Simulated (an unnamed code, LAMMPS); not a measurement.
# Se in place of S at several sites of amorphous Cd12Hg24S36 (72 atoms)

Aim: make Se in place of S at several sites of amorphous Cd12Hg24S36 (72 atoms), relax each, and compare their energies.

Main program and level: unnamed code; Kohn-Sham DFT, LDA, PAW (set soft_2), plane waves.

## (1) Set-up

The cell holds 72 atoms: 12 Cd, 24 Hg and 36 S. Cell: a = 12.348 Å, b = 12.348 Å, c = 12.348 Å, α = 90.0°, β = 90.0°, γ = 90.0°. 72 atoms (12 Cd, 24 Hg, 36 S) placed at random at 6.45 g/cm³, melted at 2500 K for 10 ps at fixed volume with the Stillinger-Weber II-VI potential (Zhou et al., Phys. Rev. B 88, 085309 (2013)). Quenched from 2500 K to 100 K at 1000 K/ps and fixed volume, held 5 ps, then minimised at fixed cell.

Limits known from the start: The quench rate of 1000 K/ps is orders of magnitude faster than experiment, which tends to freeze in extra defects. The starting topology of bonds comes from the classical model, and needn't be the one that DFT or experiment would give. The Brillouin zone is sampled at Γ only, in a cell whose shortest periodic width is 12 Å. No spin–orbit coupling is included, so levels derived from the heavy atoms are approximate.

## (2) Single point at the start

A single point comes first, to see the forces before anything moves.

Input file input.yaml:

```yaml
crystal:
  lattice:
    - [12.3485, 0.0, 0.0]
    - [0.0, 12.3485, 0.0]
    - [0.0, 0.0, 12.3485]
  atoms:
    - { symbol: Cd, position: [0.37391, 0.60422, 0.33647] }
    - { symbol: Cd, position: [0.36654, 0.08559, 0.17841] }
    - { symbol: Cd, position: [0.63692, 0.29133, 0.24135] }
    - { symbol: Cd, position: [0.87785, 0.62371, 0.68343] }
    - { symbol: Cd, position: [0.14914, 0.01738, 0.94969] }
    - { symbol: Cd, position: [0.09954, 0.60853, 0.188] }
    - { symbol: Cd, position: [0.53755, 0.78205, 0.77348] }
    - { symbol: Cd, position: [0.38595, 0.8496, 0.45434] }
    - { symbol: Cd, position: [0.91609, 0.85049, 0.03868] }
    - { symbol: Cd, position: [0.80346, 0.54779, 0.02505] }
    - { symbol: Cd, position: [0.81035, 0.16349, 0.01316] }
    - { symbol: Cd, position: [0.91455, 0.10792, 0.30501] }
    - { symbol: Hg, position: [0.16784, 0.44857, 0.68218] }
    - { symbol: Hg, position: [0.41543, 0.56746, 0.93359] }
    - { symbol: Hg, position: [0.11424, 0.63329, 0.91764] }
    - { symbol: Hg, position: [0.91502, 0.32918, 0.53887] }
    - { symbol: Hg, position: [0.9672, 0.0675, 0.73058] }
    - { symbol: Hg, position: [0.21944, 0.30605, 0.3633] }
    - { symbol: Hg, position: [0.18212, 0.6918, 0.54288] }
    - { symbol: Hg, position: [0.25824, 0.8228, 0.75694] }
    - { symbol: Hg, position: [0.97984, 0.30688, 0.20855] }
    - { symbol: Hg, position: [0.64002, 0.45571, 0.75541] }
    - { symbol: Hg, position: [0.68987, 0.5888, 0.5349] }
    - { symbol: Hg, position: [0.47572, 0.32004, 0.91883] }
    - { symbol: Hg, position: [0.1528, 0.92299, 0.32533] }
    - { symbol: Hg, position: [0.35583, 0.77652, 0.07341] }
    - { symbol: Hg, position: [0.9077, 0.91241, 0.51325] }
    - { symbol: Hg, position: [0.02292, 0.32664, 0.85591] }
    - { symbol: Hg, position: [0.4951, 0.02704, 0.88738] }
    - { symbol: Hg, position: [0.72941, 0.91754, 0.7864] }
    - { symbol: Hg, position: [0.44787, 0.14172, 0.4838] }
    - { symbol: Hg, position: [0.57882, 0.86392, 0.16729] }
    - { symbol: Hg, position: [0.67569, 0.20531, 0.60601] }
    - { symbol: Hg, position: [0.23051, 0.45144, 0.07469] }
    - { symbol: Hg, position: [0.59009, 0.62625, 0.27228] }
    - { symbol: Hg, position: [0.19279, 0.11694, 0.58177] }
    - { symbol: S, position: [0.78716, 0.12961, 0.80945] }
    - { symbol: S, position: [0.37206, 0.56342, 0.54684] }
    - { symbol: S, position: [0.11647, 0.27817, 0.04716] }
    - { symbol: S, position: [0.57943, 0.01954, 0.65327] }
    - { symbol: S, position: [0.47452, 0.25393, 0.11902] }
    - { symbol: S, position: [0.70526, 0.09909, 0.30007] }
    - { symbol: S, position: [0.33967, 0.97221, 0.01418] }
    - { symbol: S, position: [0.47808, 0.98707, 0.32491] }
    - { symbol: S, position: [0.17924, 0.1312, 0.24599] }
    - { symbol: S, position: [0.98615, 0.12343, 0.51575] }
    - { symbol: S, position: [0.06156, 0.83471, 0.87679] }
    - { symbol: S, position: [0.51897, 0.35394, 0.60652] }
    - { symbol: S, position: [0.01752, 0.76571, 0.40614] }
    - { symbol: S, position: [0.16027, 0.16265, 0.79802] }
    - { symbol: S, position: [0.27768, 0.31095, 0.56681] }
    - { symbol: S, position: [0.4043, 0.18713, 0.76918] }
    - { symbol: S, position: [0.82971, 0.4458, 0.37603] }
    - { symbol: S, position: [0.77837, 0.69421, 0.35929] }
    - { symbol: S, position: [0.90858, 0.6816, 0.1556] }
    - { symbol: S, position: [0.97324, 0.05185, 0.09529] }
    - { symbol: S, position: [0.93818, 0.53218, 0.86792] }
    - { symbol: S, position: [0.27843, 0.60915, 0.77865] }
    - { symbol: S, position: [0.57992, 0.43446, 0.38568] }
    - { symbol: S, position: [0.02517, 0.54021, 0.5559] }
    - { symbol: S, position: [0.63328, 0.06048, 0.05827] }
    - { symbol: S, position: [0.24594, 0.74336, 0.24636] }
    - { symbol: S, position: [0.54156, 0.74129, 0.56999] }
    - { symbol: S, position: [0.33813, 0.96575, 0.62113] }
    - { symbol: S, position: [0.34737, 0.41662, 0.246] }
    - { symbol: S, position: [0.82316, 0.35209, 0.72574] }
    - { symbol: S, position: [0.71746, 0.83798, 0.98111] }
    - { symbol: S, position: [0.6212, 0.61784, 0.90083] }
    - { symbol: S, position: [0.6995, 0.90757, 0.46389] }
    - { symbol: S, position: [0.79666, 0.35712, 0.12361] }
    - { symbol: S, position: [0.89895, 0.83099, 0.70445] }
    - { symbol: S, position: [0.07361, 0.45769, 0.3268] }
kpoints:
  mp_grid: { grid: [1, 1, 1] }
hamiltonian:
  xc: lda
scf:
  occupations: { method: fermi_dirac, width: 0.025 }
output:
  forces: true
```

Run with:

```bash
dft run input.yaml --threads 4 --pin off --max-ram 8192MiB --backend cpu --events-out ev --progress --plain --runs-dir out
```

Numbers of over 12 decimals in the logs are rounded to 6 here.

The log of the run:

```text
[...]
Pseudopotentials: kind: paw
Pseudopotential: Cd, paw, valence charge 20, recommended cutoff 420 eV (normal), Cd.paw
Pseudopotential: Hg, paw, valence charge 20, recommended cutoff 420 eV (normal), Hg.paw
Pseudopotential: S, paw, valence charge 6, recommended cutoff 420 eV (normal), S.paw
[...]
Crystal: 72 atoms, lattice volume = 1882.967 Å³
Basis set: ecut = 420 eV, 36785 PW (Γ)
Bands: 540, of which v1, the nominal top of the filled ones, is band 468 counted from 1 (467 counted from 0)
Symmetry: 1 space group operations
Space group: P1 (ITA 1), of the structure as read, at distance tolerance 1.2e-4 Å
k-points: 1
[...]
Initial density: superposition of atomic densities (neutral atoms: chi_scale 0, normalization atom), corrected by the library's trained network
Initial wavefunctions: pseudopotential atomic-orbital guess
[...]
SCF iter   1: F=—  HF=-453242.703424 eV  |F-HF|=—  |Δ(HF+E_count)|=         —  Δρ=8.15e-3  dr2=2.37e0  ethr=1.77e-3  ⟨swp⟩=6.0  Hψ=1872  notcnv=0
preconditioner: auto → LDOS  [insulator: Δε(μ)=0.075 eV  Ē_g=8.878 eV  σ=0.025 eV  W_gap=0.63  n_scr=460 (ndim 8)  ℏωp=21.8 eV  f_vac=0.079  D(μ)=28.74/eV (n_scr^D=146)  ε∞_Penn≈7.0  β→1.0]
[...]
SCF iter  12: F=—  HF=-453242.251856 eV  |F-HF|=—  |Δ(HF+E_count)|=   1.16e-7  Δρ=1.70e-6  dr2=1.20e-7  ethr=7.73e-11  ⟨swp⟩=2.0  Hψ=786  notcnv=0  defer=55
SCF iter  13: F=-453242.251856 eV  HF=-453242.251856 eV  |F-HF|=2.05e-8  |Δ(HF+E_count)|=   1.86e-8  Δρ=7.36e-7  dr2=2.44e-8  ethr=1.07e-11  ⟨swp⟩=3.0  Hψ=1453  notcnv=0
SCF 1 converged in 13 iterations: F = -453242.251856 eV  dr2 = 2.44e-8
[...]
SCF converged after 13 iterations
Free energy (F): -453242.251856 eV
Harris-Foulkes:  -453242.251856 eV  (|F-HF|=2.05e-8)
Internal energy: -453242.164970 eV  (E = F + TS)
E sigma→0 (E₀):  -453242.208413 eV
Entropy (-TS):   -0.086886 eV (-1.207 meV/atom)
Fermi energy:    7.250750 eV
--- Per-component energies (eV) ---
[...]
Σ components = -453242.251856   (vs F -453242.251856, Δ=0.00e0)
--- Forces (eV/Å), atoms counted from 1 ---
  atom   1  Cd    -0.20129699    -0.54104535     0.44065934
  atom   2  Cd     0.18750059     0.19021641     0.35003898
  atom   3  Cd     0.23112787    -0.14959211     0.33339340
  atom   4  Cd     0.37418008    -0.18770176    -0.17785439
[...]
atom  72  S     -0.73881053    -0.38840700    -0.25327938
  max |Σ_I F_I| component: 1.38e-4 eV/Å
```

Run time: 36 s. Hardware: 4 threads of Arm Neoverse V1, shared host; peak memory 2.6 GiB.

The r.m.s. force at the start is 0.40 eV/Å.

## (3) Relaxation

The atoms are relaxed in the fixed cell, aiming at the force tolerance of the input.

Input file input.yaml:

```yaml
crystal:
  lattice:
    - [12.3485, 0.0, 0.0]
    - [0.0, 12.3485, 0.0]
    - [0.0, 0.0, 12.3485]
  atoms:
    [... the 72 atom lines of step 2 ...]
kpoints:
  mp_grid: { grid: [1, 1, 1] }
hamiltonian:
  xc: lda
scf:
  occupations: { method: fermi_dirac, width: 0.025 }
output:
  forces: true
relax:
  f_tol: 0.05
  max_steps: 120
```

The log of the run:

```text
[...]
Crystal: 72 atoms, lattice volume = 1882.967 Å³
Basis set: ecut = 420 eV, 36785 PW (Γ)
Bands: 562, of which v1, the nominal top of the filled ones, is band 468 counted from 1 (467 counted from 0)
Symmetry: 1 space group operations
[...]
k-points: 1
[...]
SCF iter   1: F=—  HF=-453242.704917 eV  |F-HF|=—  |Δ(HF+E_count)|=         —  Δρ=8.16e-3  dr2=2.38e0  ethr=1.77e-3  ⟨swp⟩=6.0  Hψ=1991  notcnv=0  defer=15
[...]
SCF iter   7: F=—  HF=-453242.251883 eV  |F-HF|=—  |Δ(HF+E_count)|=   8.89e-5  Δρ=5.44e-5  dr2=1.40e-4  ethr=6.30e-8  ⟨swp⟩=2.0  Hψ=905  notcnv=0  defer=77
SCF iter   8: F=-453242.251830 eV  HF=-453242.251863 eV  |F-HF|=3.29e-5  |Δ(HF+E_count)|=   1.99e-5  Δρ=2.85e-5  dr2=3.74e-5  ethr=6.68e-9  ⟨swp⟩=2.0  Hψ=1493  notcnv=0
SCF 1 converged in 8 iterations: F = -453242.251830 eV  dr2 = 3.74e-5
[...]
relax step   1: F+E_penalty+E_count = -453242.25183001 eV  Δ(F+E_penalty+E_count) = +0.000e0 eV  max|allowed force component| = 1.218e0 eV/Å  Δτ_max = 0.0000 Å  (8 SCF iters, dr2 threshold 6.25e-5 eV, accepted)
[...]
relax step   2: F+E_penalty+E_count = -453245.98209622 eV  Δ(F+E_penalty+E_count) = -3.730e0 eV  max|allowed force component| = 1.159e0 eV/Å  Δτ_max = 0.1949 Å  (7 SCF iters, dr2 threshold 9.26e-5 eV, accepted)
[...]
relax step   3: F+E_penalty+E_count = -453248.87958840 eV  Δ(F+E_penalty+E_count) = -2.897e0 eV  max|allowed force component| = 1.157e0 eV/Å  Δτ_max = 0.1947 Å  (7 SCF iters, dr2 threshold 8.40e-5 eV, accepted)
relax step   4: F+E_penalty+E_count = -453250.85304679 eV  Δ(F+E_penalty+E_count) = -1.973e0 eV  max|allowed force component| = 1.453e0 eV/Å  Δτ_max = 0.1953 Å  (7 SCF iters, dr2 threshold 1.00e-4 eV, accepted)
relax step   5: F+E_penalty+E_count = -453252.53892856 eV  Δ(F+E_penalty+E_count) = -1.686e0 eV  max|allowed force component| = 1.106e0 eV/Å  Δτ_max = 0.1968 Å  (8 SCF iters, dr2 threshold 1.00e-4 eV, accepted)
relax step   6: F+E_penalty+E_count = -453254.06451551 eV  Δ(F+E_penalty+E_count) = -1.526e0 eV  max|allowed force component| = 1.259e0 eV/Å  Δτ_max = 0.1959 Å  (9 SCF iters, dr2 threshold 1.00e-4 eV, accepted)
relax step   7: F+E_penalty+E_count = -453255.47317512 eV  Δ(F+E_penalty+E_count) = -1.409e0 eV  max|allowed force component| = 1.631e0 eV/Å  Δτ_max = 0.1987 Å  (10 SCF iters, dr2 threshold 1.00e-4 eV, accepted)
relax step   8: F+E_penalty+E_count = -453256.72794750 eV  Δ(F+E_penalty+E_count) = -1.255e0 eV  max|allowed force component| = 4.702e-1 eV/Å  Δτ_max = 0.1920 Å  (9 SCF iters, dr2 threshold 1.00e-4 eV, accepted)
relax step   9: F+E_penalty+E_count = -453257.50798291 eV  Δ(F+E_penalty+E_count) = -7.800e-1 eV  max|allowed force component| = 6.320e-1 eV/Å  Δτ_max = 0.1950 Å  (10 SCF iters, dr2 threshold 1.84e-5 eV, accepted)
relax step  10: F+E_penalty+E_count = -453258.18493624 eV  Δ(F+E_penalty+E_count) = -6.770e-1 eV  max|allowed force component| = 4.243e-1 eV/Å  Δτ_max = 0.1953 Å  (8 SCF iters, dr2 threshold 3.32e-5 eV, accepted)
relax step  11: F+E_penalty+E_count = -453258.72504386 eV  Δ(F+E_penalty+E_count) = -5.401e-1 eV  max|allowed force component| = 4.787e-1 eV/Å  Δτ_max = 0.1955 Å  (7 SCF iters, dr2 threshold 8.12e-5 eV, accepted)
relax step  12: F+E_penalty+E_count = -453259.18116635 eV  Δ(F+E_penalty+E_count) = -4.561e-1 eV  max|allowed force component| = 3.437e-1 eV/Å  Δτ_max = 0.1952 Å  (7 SCF iters, dr2 threshold 1.00e-4 eV, accepted)
relax step  13: F+E_penalty+E_count = -453259.57056200 eV  Δ(F+E_penalty+E_count) = -3.894e-1 eV  max|allowed force component| = 2.695e-1 eV/Å  Δτ_max = 0.1954 Å  (7 SCF iters, dr2 threshold 6.09e-5 eV, accepted)
relax step  14: F+E_penalty+E_count = -453259.98803037 eV  Δ(F+E_penalty+E_count) = -4.175e-1 eV  max|allowed force component| = 3.700e-1 eV/Å  Δτ_max = 0.1914 Å  (8 SCF iters, dr2 threshold 3.74e-5 eV, accepted)
relax step  15: F+E_penalty+E_count = -453260.40728778 eV  Δ(F+E_penalty+E_count) = -4.193e-1 eV  max|allowed force component| = 3.553e-1 eV/Å  Δτ_max = 0.1953 Å  (7 SCF iters, dr2 threshold 8.42e-5 eV, accepted)
relax step  16: F+E_penalty+E_count = -453260.74065591 eV  Δ(F+E_penalty+E_count) = -3.334e-1 eV  max|allowed force component| = 2.847e-1 eV/Å  Δτ_max = 0.1958 Å  (6 SCF iters, dr2 threshold 1.00e-4 eV, accepted)
relax step  17: F+E_penalty+E_count = -453261.03162650 eV  Δ(F+E_penalty+E_count) = -2.910e-1 eV  max|allowed force component| = 3.188e-1 eV/Å  Δτ_max = 0.1964 Å  (6 SCF iters, dr2 threshold 5.20e-5 eV, accepted)
relax step  18: F+E_penalty+E_count = -453261.27687211 eV  Δ(F+E_penalty+E_count) = -2.452e-1 eV  max|allowed force component| = 7.744e-1 eV/Å  Δτ_max = 0.1951 Å  (6 SCF iters, dr2 threshold 6.52e-5 eV, accepted)
relax step  19: F+E_penalty+E_count = -453261.60633177 eV  Δ(F+E_penalty+E_count) = -3.295e-1 eV  max|allowed force component| = 4.686e-1 eV/Å  Δτ_max = 0.1981 Å  (6 SCF iters, dr2 threshold 1.00e-4 eV, accepted)
relax step  20: F+E_penalty+E_count = -453261.92242005 eV  Δ(F+E_penalty+E_count) = -3.161e-1 eV  max|allowed force component| = 2.072e-1 eV/Å  Δτ_max = 0.1948 Å  (6 SCF iters, dr2 threshold 8.04e-5 eV, accepted)
relax step  21: F+E_penalty+E_count = -453262.16732705 eV  Δ(F+E_penalty+E_count) = -2.449e-1 eV  max|allowed force component| = 7.292e-1 eV/Å  Δτ_max = 0.1947 Å  (7 SCF iters, dr2 threshold 8.39e-6 eV, accepted)
relax step  22: F+E_penalty+E_count = -453262.39112708 eV  Δ(F+E_penalty+E_count) = -2.238e-1 eV  max|allowed force component| = 7.154e-1 eV/Å  Δτ_max = 0.1949 Å  (5 SCF iters, dr2 threshold 1.00e-4 eV, accepted)
relax step  23: F+E_penalty+E_count = -453262.64998301 eV  Δ(F+E_penalty+E_count) = -2.589e-1 eV  max|allowed force component| = 2.093e-1 eV/Å  Δτ_max = 0.1988 Å  (6 SCF iters, dr2 threshold 1.00e-4 eV, accepted)
relax step  24: F+E_penalty+E_count = -453262.85179811 eV  Δ(F+E_penalty+E_count) = -2.018e-1 eV  max|allowed force component| = 2.157e-1 eV/Å  Δτ_max = 0.1950 Å  (7 SCF iters, dr2 threshold 3.75e-6 eV, accepted)
[...]
relax step  44: F+E_penalty+E_count = -453265.18229414 eV  Δ(F+E_penalty+E_count) = -6.210e-2 eV  max|allowed force component| = 1.557e-1 eV/Å  Δτ_max = 0.1946 Å  (7 SCF iters, dr2 threshold 7.68e-6 eV, accepted)
relax step  45: F+E_penalty+E_count = -453265.22807836 eV  Δ(F+E_penalty+E_count) = -4.578e-2 eV  max|allowed force component| = 2.166e-1 eV/Å  Δτ_max = 0.1803 Å  (7 SCF iters, dr2 threshold 1.03e-5 eV, accepted)
relax step  46: F+E_penalty+E_count = -453265.26857044 eV  Δ(F+E_penalty+E_count) = -4.049e-2 eV  max|allowed force component| = 2.388e-1 eV/Å  Δτ_max = 0.1930 Å  (6 SCF iters, dr2 threshold 4.69e-5 eV, accepted)
relax step  47: F+E_penalty+E_count = -453265.31198107 eV  Δ(F+E_penalty+E_count) = -4.341e-2 eV  max|allowed force component| = 2.439e-1 eV/Å  Δτ_max = 0.1907 Å  (5 SCF iters, dr2 threshold 5.70e-5 eV, accepted)
relax step  48: F+E_penalty+E_count = -453265.34338483 eV  Δ(F+E_penalty+E_count) = -3.140e-2 eV  max|allowed force component| = 2.082e-1 eV/Å  Δτ_max = 0.1446 Å  (5 SCF iters, dr2 threshold 5.95e-5 eV, accepted)
relax step  49: F+E_penalty+E_count = -453265.36308190 eV  Δ(F+E_penalty+E_count) = -1.970e-2 eV  max|allowed force component| = 1.389e-1 eV/Å  Δτ_max = 0.0632 Å  (5 SCF iters, dr2 threshold 3.16e-5 eV, accepted)
relax step  50: F+E_penalty+E_count = -453265.37622649 eV  Δ(F+E_penalty+E_count) = -1.314e-2 eV  max|allowed force component| = 1.008e-1 eV/Å  Δτ_max = 0.0439 Å  (5 SCF iters, dr2 threshold 8.58e-6 eV, accepted)
relax step  51: F+E_penalty+E_count = -453265.38472561 eV  Δ(F+E_penalty+E_count) = -8.499e-3 eV  max|allowed force component| = 5.298e-2 eV/Å  Δτ_max = 0.0516 Å  (6 SCF iters, dr2 threshold 4.53e-6 eV, accepted)
[...]
relax step  52: F+E_penalty+E_count = -453265.38907060 eV  Δ(F+E_penalty+E_count) = -4.345e-3 eV  max|allowed force component| = 4.473e-2 eV/Å  Δτ_max = 0.0329 Å  (7 SCF iters, accepted)
SCF converged after 7 iterations
Free energy (F): -453265.389071 eV
[...]
Internal energy: -453265.389071 eV  (E = F + TS)
E sigma→0 (E₀):  -453265.389071 eV
Fermi energy:    7.623612 eV
[...]
Σ components = -453265.389071   (vs F -453265.389071, Δ=0.00e0)
--- Forces (eV/Å), atoms counted from 1 ---
  atom   1  Cd     0.02101420    -0.02074991    -0.01217345
  atom   2  Cd     0.00026274    -0.00089258     0.00096140
  atom   3  Cd    -0.00083385     0.00169909     0.00349369
  atom   4  Cd     0.01317576     0.01173927     0.00255251
[...]
atom  72  S     -0.00973943     0.03096485    -0.00951186
  max |Σ_I F_I| component: 1.77e-4 eV/Å
--- Relaxed structure (52 steps of the walk, 52 accepted, 0 SCFs on fresh bases) ---
  F+E_penalty+E_count = -453265.38907060 eV   max|allowed force component| = 4.473e-2 eV/Å
  atoms:
    - { symbol: Cd, position: [0.374146, 0.611297, 0.235716] }
    - { symbol: Cd, position: [0.383376, 0.069839, 0.215271] }
    - { symbol: Cd, position: [0.647893, 0.294820, 0.246793] }
    - { symbol: Cd, position: [1.031891, 0.631584, 0.752141] }
[...]
- { symbol: S, position: [0.066597, 0.435779, 0.307718] }
```

The job ended after 19 min (4 threads; peak memory 2.7 GiB).

The relaxation converged after 52 steps, 23.1 eV below its start, with a largest force component of 0.045 eV/Å.

(Part 1 of 2 ends here.)

[Logs are printed without paths, hosts, clocks, repeated set-up lines and the standing remarks that a program may print on its own settings, such as how far it seeks lower states.]

[Hosts, paths, dates, database ids (printed as entryN), source tags and the programs' standing remarks are cut or masked in the printed files.]
